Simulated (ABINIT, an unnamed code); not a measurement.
# BaS (Fm-3m): the LO frequency by hand

How high does the longitudinal optical mode of BaS (Fm-3m) lie, given the transverse one, the Born charge and ε∞?

Method: DFT LDA, scalar-relativistic, plane waves, PseudoDojo norm-conserving pseudopotentials, in ABINIT 10.8.3.

### Step 1. The relaxed structure

The structure is cubic, space group Fm-3m (No. 225). Conventional cell: a = 6.285 Å, b = 6.285 Å, c = 6.285 Å, α = 90.00°, β = 90.00°, γ = 90.00°. Ba has 6 S at 3.14 Å nearest. Nearest to S lie 6 Ba at 3.14 Å. Farther neighbours and most contacts between anions are not listed.

This is the cell after its relaxation at this level of theory, not the database cell from which that began.

### Step 2. What the response run gave

A linear-response run on the relaxed cell, with the response to an electric field; only its zone-centre results are used. Cutoff 21.5 Ha, k mesh 4×4×4 with shifts.

Numbers of over 12 decimals in the logs are rounded to 6 here.

Log:

```text
[banners, grids, parts of the stress and lines that vanish by symmetry left out]
- input  file    -> dfpt_gamma.abi
- output file    -> dfpt_gamma.abo
- root for input  files -> dfpt_gammai
[...]
DATASET    1 : space group Fm -3 m (#225); Bravais cF (face-center cubic)
[...]
nfft =       46656          nkpt =         128
[...]
DATASET    2 : space group Fm -3 m (#225); Bravais cF (face-center cubic)
[...]
nfft =       46656          nkpt =         128
[...]
DATASET    3 : space group Fm -3 m (#225); Bravais cF (face-center cubic)
[...]
mpw =        2003          nfft =       46656          nkpt =         128
[...]
== DATASET  1 ==================================================================
[...]
cutoff_energies: {ecut:  21.5, pawecutdg:  -1.0, }
[...]
- 16.00000   6.00000  180309                  znucl, zion, pspdat
[...]
Perturbation : derivative vs k along direction   1
[...]
-ETOT  1  -14.014692812273     -1.401E+01 6.842E-02 0.000E+00
 ETOT  2  -14.032503752955     -1.781E-02 1.212E-03 0.000E+00
 ETOT  3  -14.032633277047     -1.295E-04 1.356E-05 0.000E+00
 ETOT  4  -14.032635027477     -1.750E-06 4.003E-07 0.000E+00
 ETOT  5  -14.032635057291     -2.981E-08 5.907E-09 0.000E+00
[...]
At SCF step   13   max residual=  9.99E-21 < tolwfr=  1.00E-20 =>converged.
[...]
Perturbation : derivative vs k along direction   2
[...]
-ETOT  1  -14.014692812056     -1.401E+01 6.842E-02 0.000E+00
[...]
At SCF step   13   max residual=  9.99E-21 < tolwfr=  1.00E-20 =>converged.
[...]
Perturbation : derivative vs k along direction   3
[...]
-ETOT  1  -14.014692811840     -1.401E+01 6.842E-02 0.000E+00
[...]
At SCF step   13   max residual=  9.99E-21 < tolwfr=  1.00E-20 =>converged.
[...]
1        1       1.9694104826   -0.0000000000
     1        2      -0.9847052413    0.0000000000
     1        3      -0.9847052413    0.0000000000
     2        1      -0.9847052413    0.0000000000
     2        2       1.9694104826    0.0000000000
     2        3       0.9847052413    0.0000000000
     3        1      -0.9847052413    0.0000000000
     3        2       0.9847052413    0.0000000000
     3        3       1.9694104826   -0.0000000000
[...]
== DATASET  2 ==================================================================
[...]
cutoff_energies: {ecut:  21.5, pawecutdg:  -1.0, }
[...]
Perturbation : displacement of atom   1   along direction   1
[...]
1    4   1    4         5.1058655837        -0.0000000000
   1    4   2    4         0.0000000000        -0.0000000000
   1    4   3    4         0.0000000000        -0.0000000000
   2    4   1    4         0.0000000000        -0.0000000000
   2    4   2    4         5.1058655837        -0.0000000000
   2    4   3    4        -0.0000000000        -0.0000000000
   3    4   1    4         0.0000000000        -0.0000000000
   3    4   2    4        -0.0000000000        -0.0000000000
   3    4   3    4         5.1058655837        -0.0000000000
  Effective charges, in cartesian coordinates,
[...]
1    1   1    4         2.6263152331         0.0000000000
   2    1   1    4         0.0000000000         0.0000000000
   3    1   1    4        -0.0000000000         0.0000000000
   1    2   1    4        -2.5899908501         0.0000000000
   2    2   1    4        -0.0000000000         0.0000000000
[...]
Effective charges, in cartesian coordinates,
[...]
2    4   1    2        -0.0000000000         0.0000000000
   3    4   1    2         0.0000000000         0.0000000000
   1    4   2    2        -0.0000000000         0.0000000000
   2    4   2    2        -2.5899908111         0.0000000000
   3    4   2    2         0.0000000000         0.0000000000
   1    4   3    2         0.0000000000         0.0000000000
   2    4   3    2        -0.0000000000         0.0000000000
   3    4   3    2        -2.5899908111         0.0000000000
  Phonon wavevector (reduced coordinates) :  0.00000  0.00000  0.00000
 Phonon energies in Hartree :
[...]
Phonon frequencies in cm-1    :
-  1.597324E-01  1.597327E-01  1.597335E-01  1.540467E+02  1.540467E+02
-  1.540467E+02
  Phonon at Gamma, with non-analyticity in the
[...]
Phonon energies in Hartree :
[...]
Phonon frequencies in cm-1    :
-  1.597324E-01  1.597327E-01  6.887249E-01  1.540467E+02  1.540467E+02
-  2.529913E+02
  Phonon at Gamma, with non-analyticity in the
[...]
Phonon energies in Hartree :
[...]
Phonon frequencies in cm-1    :
-  1.597324E-01  1.597335E-01  6.887247E-01  1.540467E+02  1.540467E+02
-  2.529913E+02
  Phonon at Gamma, with non-analyticity in the
[...]
Phonon energies in Hartree :
[...]
Phonon frequencies in cm-1    :
-  1.597327E-01  1.597335E-01  6.887246E-01  1.540467E+02  1.540467E+02
-  2.529913E+02
[...]
== DATASET  3 ==================================================================
[...]
cutoff_energies: {ecut:  21.5, pawecutdg:  -1.0, }
[...]
1          1       -0.000000000       -0.000000000       -0.000000000
[...]
1          2       -0.000000000       -0.000000000       -0.000000000
[...]
1          3       -0.000000000       -0.000000000       -0.000000000
[...]
2          1       -0.000000000       -0.000000000       -0.000000000
[...]
2          2       -0.000000000       -0.000000000       -0.000000000
[...]
2          3       -0.000000000       -0.000000000       -0.000000000
[...]
strten2     0.0000000000E+00  0.0000000000E+00  0.0000000000E+00
           strten3     0.0000000000E+00  0.0000000000E+00  0.0000000000E+00
================================================================================
```

```
                       quantity    value
             cell volume Ω (Å³)   62.077
                 mass of Ba (u)  137.327
                  mass of S (u)   32.060
     Born charge of Ba, raw (e)    2.626
      Born charge of S, raw (e)   -2.590
                             ε∞    5.106
ω(TO) after the sum rule (cm⁻¹)    154.1
```

### Step 3. The calculation

The charges must sum to zero over the cell; taking off their mean, 0.018 e, leaves Z* = 2.608 e on Ba. In the polar mode Ba moves against S, so the reduced mass is μ = 137.33 × 32.06 / 169.39 = 25.992 u.

A longitudinal wave builds up a field that adds to the restoring force: ω(LO)² = ω(TO)² + 4π Z*² / (μ Ω ε∞), in Hartree atomic units. With μ = 47380 electron masses and Ω = 418.91 bohr³ the second term is 8.4349e-07 Ha², or 40630 cm⁻² (1 Ha = 219474.6 cm⁻¹).

So ω(LO) = √(23731 + 40630) = 253.7 cm⁻¹, and by the Lyddane-Sachs-Teller relation ε₀ = ε∞ (ω(LO)/ω(TO))² = 13.85.

### Step 4. Check against the program

The analysis program adds the same non-analytic term to the full matrix.

Log:

```text
[banners, grids, parts of the stress and lines that vanish by symmetry left out]
-outvars_anaddb: echo values of input variables ----------------------

 Flags :
[...]
Dielectric Tensor and Effective Charges
[...]
Effective charge tensors after
[...]
1          1       -0.000000000       -0.000000000       -0.000000000
[...]
1          2       -0.000000000       -0.000000000       -0.000000000
[...]
1          3       -0.000000000       -0.000000000       -0.000000000
[...]
2          1       -0.000000000       -0.000000000       -0.000000000
[...]
2          2       -0.000000000       -0.000000000       -0.000000000
[...]
2          3       -0.000000000       -0.000000000       -0.000000000
[...]
Phonon wavevector (reduced coordinates) :  0.00000  0.00000  0.00000
 Phonon energies in Hartree :
[...]
Phonon energies in meV     :
-  0.000000E+00  0.000000E+00  0.000000E+00  1.909931E+01  1.909931E+01
-  1.909931E+01
 Phonon frequencies in cm-1    :
-  0.000000E+00  0.000000E+00  0.000000E+00  1.540463E+02  1.540463E+02
-  1.540463E+02
 Phonon frequencies in Thz     :
-  0.000000E+00  0.000000E+00  0.000000E+00  4.618192E+00  4.618192E+00
-  4.618192E+00
 Phonon energies in Kelvin  :
-  0.000000E+00  0.000000E+00  0.000000E+00  2.216382E+02  2.216382E+02
-  2.216382E+02
[...]
-  1  0.00000000E+00  0.00000000E+00  1.79958436E-03
-     0.00000000E+00  0.00000000E+00  0.00000000E+00
-  2  0.00000000E+00  0.00000000E+00  1.79958457E-03
-     0.00000000E+00  0.00000000E+00  0.00000000E+00
[...]
-  1  0.00000000E+00 -1.79958436E-03  0.00000000E+00
-     0.00000000E+00  0.00000000E+00  0.00000000E+00
-  2  0.00000000E+00 -1.79958457E-03  0.00000000E+00
-     0.00000000E+00  0.00000000E+00  0.00000000E+00
[...]
-  1  1.79958436E-03  0.00000000E+00  0.00000000E+00
-     0.00000000E+00  0.00000000E+00  0.00000000E+00
-  2  1.79958457E-03  0.00000000E+00  0.00000000E+00
-     0.00000000E+00  0.00000000E+00  0.00000000E+00
[...]
-  1  0.00000000E+00  0.00000000E+00  8.69594310E-04
-     0.00000000E+00  0.00000000E+00  0.00000000E+00
-  2  0.00000000E+00  0.00000000E+00 -3.72415529E-03
-     0.00000000E+00  0.00000000E+00  0.00000000E+00
[...]
-  1  0.00000000E+00  8.69594309E-04  0.00000000E+00
-     0.00000000E+00  0.00000000E+00  0.00000000E+00
-  2 -1.20865959E-07 -3.72415528E-03  0.00000000E+00
-     0.00000000E+00  0.00000000E+00  0.00000000E+00
[...]
-  1  8.69594309E-04  0.00000000E+00  0.00000000E+00
-     0.00000000E+00  0.00000000E+00  0.00000000E+00
-  2 -3.72415529E-03  1.20866887E-07  0.00000000E+00
[...]
-  3.145255E+01
 Phonon frequencies in cm-1    :
-  0.000000E+00  0.000000E+00  0.000000E+00  1.540463E+02  1.540463E+02
-  2.536819E+02
 Phonon frequencies in Thz     :
-  0.000000E+00  0.000000E+00  0.000000E+00  4.618192E+00  4.618192E+00
-  7.605193E+00
 Phonon energies in Kelvin  :
-  0.000000E+00  0.000000E+00  0.000000E+00  2.216382E+02  2.216382E+02
-  3.649917E+02
[...]
-  1  0.00000000E+00  0.00000000E+00  1.79958436E-03
[...]
-  2  0.00000000E+00  0.00000000E+00  1.79958457E-03
[...]
Phonon at Gamma, with non-analyticity in the
[...]
Phonon energies in Hartree :
[...]
Phonon energies in meV     :
-  0.000000E+00  0.000000E+00  0.000000E+00  1.909931E+01  1.909931E+01
-  3.145255E+01
 Phonon frequencies in cm-1    :
-  0.000000E+00  0.000000E+00  0.000000E+00  1.540463E+02  1.540463E+02
-  2.536819E+02
 Phonon frequencies in Thz     :
-  0.000000E+00  0.000000E+00  0.000000E+00  4.618192E+00  4.618192E+00
-  7.605193E+00
 Phonon energies in Kelvin  :
-  0.000000E+00  0.000000E+00  0.000000E+00  2.216382E+02  2.216382E+02
-  3.649917E+02
[...]
Phonon at Gamma, with non-analyticity in the
[...]
Phonon energies in Hartree :
[...]
Phonon energies in meV     :
-  0.000000E+00  0.000000E+00  0.000000E+00  1.909931E+01  1.909931E+01
-  3.145255E+01
 Phonon frequencies in cm-1    :
-  0.000000E+00  0.000000E+00  0.000000E+00  1.540463E+02  1.540463E+02
-  2.536819E+02
 Phonon frequencies in Thz     :
-  0.000000E+00  0.000000E+00  0.000000E+00  4.618192E+00  4.618192E+00
-  7.605193E+00
 Phonon energies in Kelvin  :
-  0.000000E+00  0.000000E+00  0.000000E+00  2.216382E+02  2.216382E+02
-  3.649917E+02
[...]
-  1  0.00000000E+00 -1.79958435E-03  0.00000000E+00
[...]
-  2  0.00000000E+00 -1.79958453E-03  0.00000000E+00
[...]
-  1  1.79958436E-03  0.00000000E+00  0.00000000E+00
[...]
-  2  1.79958453E-03  0.00000000E+00  0.00000000E+00
[...]
-  1  1.02476837E-04  5.57219473E-04 -6.59696310E-04
[...]
-  2 -4.38870919E-04 -2.38636778E-03  2.82523870E-03
[...]
-  1  7.02586654E-04 -4.40040871E-04 -2.62545783E-04
[...]
-  2 -3.00892241E-03  1.88453457E-03  1.12438784E-03
[...]
-         0.000000000       0.000000000       0.000000000
-         0.000000000       0.000000000       0.000000000
[...]
-         0.000000000       0.000000000       0.000000000
-         0.000000000       0.000000000       0.000000000
-         0.000000000       0.000000000       0.000000000
[...]
-         0.000000000       0.000000000       0.000000000
-         0.000000000       0.000000000       0.000000000
-         0.000000000       0.000000000       0.000000000
[...]
Direction                     Dielectric constant
[...]
0.00000   0.00000   1.00000     13.84668989
   1.00000   1.00000   1.00000     13.84668989
-
```

```csv
quantity,by hand,program
ω(LO) (cm⁻¹),253.7,253.7
ε₀,13.85,13.85
```

### Step 5. Results

| Quantity | Value |
| --- | --- |
| TO mode | 154.1 cm⁻¹ |
| LO mode | 253.7 cm⁻¹ |
| static dielectric constant | 13.85 |

What this shows: The LO mode of BaS (Fm-3m) lies at 254 cm⁻¹, 100 cm⁻¹ above the TO mode; the formula meets the program within 0.1 cm⁻¹, as it must for a cubic crystal with one polar mode. ω(LO)² − ω(TO)² goes with Z*²/ε∞: an error of 5 % in ε∞ would move the LO mode by 3.8 cm⁻¹, and semilocal functionals tend to overestimate ε∞. The raw charges miss their sum by 0.036 e, a sign that the k mesh is short for the field response, so ε∞ may be some per cent too high. These are harmonic values at zero temperature, at the volume of this functional, for the structure held cubic; stability elsewhere in the zone is no part of this calculation.

Wall times in the study that this comes from, which may hold more runs than are used here (ABINIT, LDA, BaS, 2 atoms, k-mesh 4×4×4, cutoff 21.5 Ha), on shared hosts:

| run | hardware | wall time |
| --- | --- | --- |
| single point | 2 MPI ranks of Arm Neoverse N1 | 7.9 s |
| zone-centre linear response | 2 MPI ranks of Arm Neoverse N1 | 7.3 min |
| zone-centre analysis | 1 thread of Arm Neoverse N1 | 1.5 s |

Each time is that of one step. Some steps read the files of earlier runs, which need not all be listed here.

[Host names and launcher messages were left out of these logs when they were recorded.]

[Logs are printed without paths, hosts, clocks, repeated set-up lines and the standing remarks that a program may print on its own settings, such as how far it seeks lower states.]

[Hosts, paths, dates, database ids (printed as entryN), source tags and the programs' standing remarks are cut or masked in the printed files.]
